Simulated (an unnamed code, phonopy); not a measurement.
## Iridium: B_T against temperature, fitted and tested on a withheld row

The database entry behind the starting cell differs from later determinations by our own check (0.1 to 0.3 % short, probably kX units), so it need not match the best structure at ambient conditions.

System: Iridium, 1 Ir in the cell, space group Fm-3m. Cell as run: a = 2.708, b = 2.708, c = 2.708 Å, angles 60.0, 60.0, 60.0°, 1 atoms. From the study “Ir (Iridium, Fm-3m): a volume series of phonon spectra”.

Method: DFT PBEsol, scalar-relativistic, plane waves, PAW; PAW set soft_1 (unnamed code). Settings shared by all rows: cutoff 420 eV. The q-mesh is coarse, and the expansion can converge slowly with it.

Phonopy-qha, vinet fit of F(V) at each temperature; no electronic free energy.

Results; the value marked ? is withheld:

```
temperature (K)  B_T (GPa)
            100     383.60
            150     381.52
            200     379.33
            250     377.10
            300     374.84
            350     372.56
            400     370.25
            450     367.93
            500     365.59
            550     363.23
            600     360.86
            650     358.47
            700     356.06
            750     353.64
            800     351.20
            850     348.74
            900     346.27
            950     343.78
           1000     341.27
           1050     338.75
           1100     336.21
           1150          ?
           1200     331.07
           1250     328.48
```

Q: Choose a law, fit it, and give the withheld B_T (temperature = 1150 K).

**Law.** Once most modes are excited, both the growth of the volume and the vibrations' own part of the curvature go almost in proportion to T, so B_T is close to a straight line. Only rows from 300 K up are used. In symbols, B_T = c0 + c1 τ, τ = T/100 K, with B_T in GPa.

**Fit.** Least squares on 19 rows: the means are 7.55263 for τ and 353.116 for the value; the sums about the means are Sxx = 151.447 and Sxy = -738.346. So c1 = Sxy/Sxx = -4.8753 and c0 = 353.116 − c1 × 7.55263 = 389.937.

```
temperature (K)     τ  computed      fit  computed − fit
            300     3    374.84  375.311          -0.471
            350   3.5    372.56  372.873          -0.313
            400     4    370.25  370.436          -0.186
            450   4.5    367.93  367.998          -0.068
            500     5    365.59  365.560           0.029
            550   5.5    363.23  363.123           0.107
            600     6    360.86  360.685           0.175
            650   6.5    358.47  358.248           0.222
            700     7    356.06  355.810           0.250
            750   7.5    353.64  353.372           0.268
            800     8    351.20  350.935           0.265
            850   8.5    348.74  348.497           0.243
            900     9    346.27  346.059           0.211
            950   9.5    343.78  343.622           0.158
           1000    10    341.27  341.184           0.086
           1050  10.5    338.75  338.746           0.004
           1100    11    336.21  336.309          -0.099
           1200    12    331.07  331.433          -0.363
           1250  12.5    328.48  328.996          -0.516
```

The modulus falls by 4.88 GPa for each 100 K, 1.3 % of its value at 300 K.

**Prediction.** At temperature = 1150 K, τ = 11.5, so the law predicts 333.871 GPa. The computed value is 333.65 GPa, 0.221 below the prediction (0.1 % of it). The row lies between fitted rows, so this is an interpolation. The miss is about equal to the rms residual of the fit, 0.251.

Measured cost of this study's runs, whether or not they are used above (unnamed code, PBEsol, Ir, 1 atom, cutoff 420 eV), all on 8 threads of Arm Neoverse V2, shared host:

| run | k-mesh | q-mesh | runs | wall time |
| --- | --- | --- | --- | --- |
| SCF | 8×8×8 | – | 1 | 0.26 s |
| cell relaxation | 18×18×18 | – | 1 | 1.4 s |
| cell relaxation | 20×20×20 | – | 1 | 1.8 s |
| DFPT phonons | 20×20×20 | 4×4×4 | 6 | 69 to 75 s each |
| SCF | 20×20×20 | – | 5 | 0.53 to 0.68 s each |

[Logs are printed without paths, hosts, clocks, repeated set-up lines and the standing remarks that a program may print on its own settings, such as how far it seeks lower states.]

[Hosts, paths, dates, database ids (printed as entryN), source tags and the programs' standing remarks are cut or masked in the printed files.]

[A step with changed settings may run another functional than the one named; its input shows which.]

[Pressures of single members of a volume series are the stress at the run's cutoff; with an incomplete basis they can lie off −dE/dV of the same runs, and they are not shown converged.]
